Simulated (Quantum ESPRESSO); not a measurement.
## ZnSe (Stilleite): electronic free energy of the static lattice less the lowest against volume, fitted and tested on a withheld row

System: ZnSe (Stilleite), 1 Zn and 1 Se in the cell, space group F-43m. From the study “ZnSe (Stilleite): the LO frequency by hand”.

Method: DFT LDA, scalar-relativistic, plane waves, JTH PAW pseudopotentials (Quantum ESPRESSO 7.5). Settings shared by all rows: cutoff 60 Ry, 8×8×8 k-mesh, fixed occupations, SCF threshold 1.00e-12 Ry.

Each row is one run; the cell is scaled evenly and the fractional positions agree within 0.0002.

Results; the value marked ? is withheld (times on 4 MPI ranks of Arm Neoverse V1, shared host):

| volume (Å³/atom) | electronic free energy of the static lattice less the lowest (meV/atom) | time |
| --- | --- | --- |
| 20.275 | 19.59 | 9.2 s |
| 20.922 | 4.62 | 9.5 s |
| 21.569 | 0.00 | 10 s |
| 22.216 | ? | 9.3 s |
| 22.863 | 15.66 | 11 s |

Choose a law, fit it, and give the withheld electronic free energy of the static lattice less the lowest (volume = 22.216 Å³/atom).

**Law.** Energy against volume follows the Birch–Murnaghan form, which is a polynomial in the Eulerian strain: second order (which fixes B′ at 4), a parabola in t = (V/21.569)^(−2/3) − 1. In symbols, E = c0 + c1 t + c2 t², with electronic free energy of the static lattice less the lowest in meV/atom.

**Fit.** Least squares on 4 rows gives c0 = -0.036899, c1 = 4.8046 and c2 = 10945.8.

| volume (Å³/atom) | t | computed | fit | computed − fit |
| --- | --- | --- | --- | --- |
| 20.275 | 0.042108 | 19.59 | 19.573 | 0.017 |
| 20.922 | 0.020511 | 4.62 | 4.667 | -0.047 |
| 21.569 | 0 | 0.00 | -0.037 | 0.037 |
| 22.863 | -0.038097 | 15.66 | 15.667 | -0.007 |

The slope vanishes at t = -2.19e-4, so the minimum lies at V = 21.569 × (1 + t)^(−3/2) = 21.58 Å³/atom. There B = V d²E/dV² = (4/9)(1 + t)² (d²E/dt²) / V = 72.2 GPa.

**Prediction.** At volume = 22.216 Å³/atom, t = -0.019511, so the law predicts 4.036 meV/atom. The computed value is 4.13 meV/atom, 0.094 above the prediction. The row lies between fitted rows, so this is an interpolation.

[Hosts, paths, dates, database ids (printed as entryN), source tags and the programs' standing remarks are cut or masked in the printed files.]
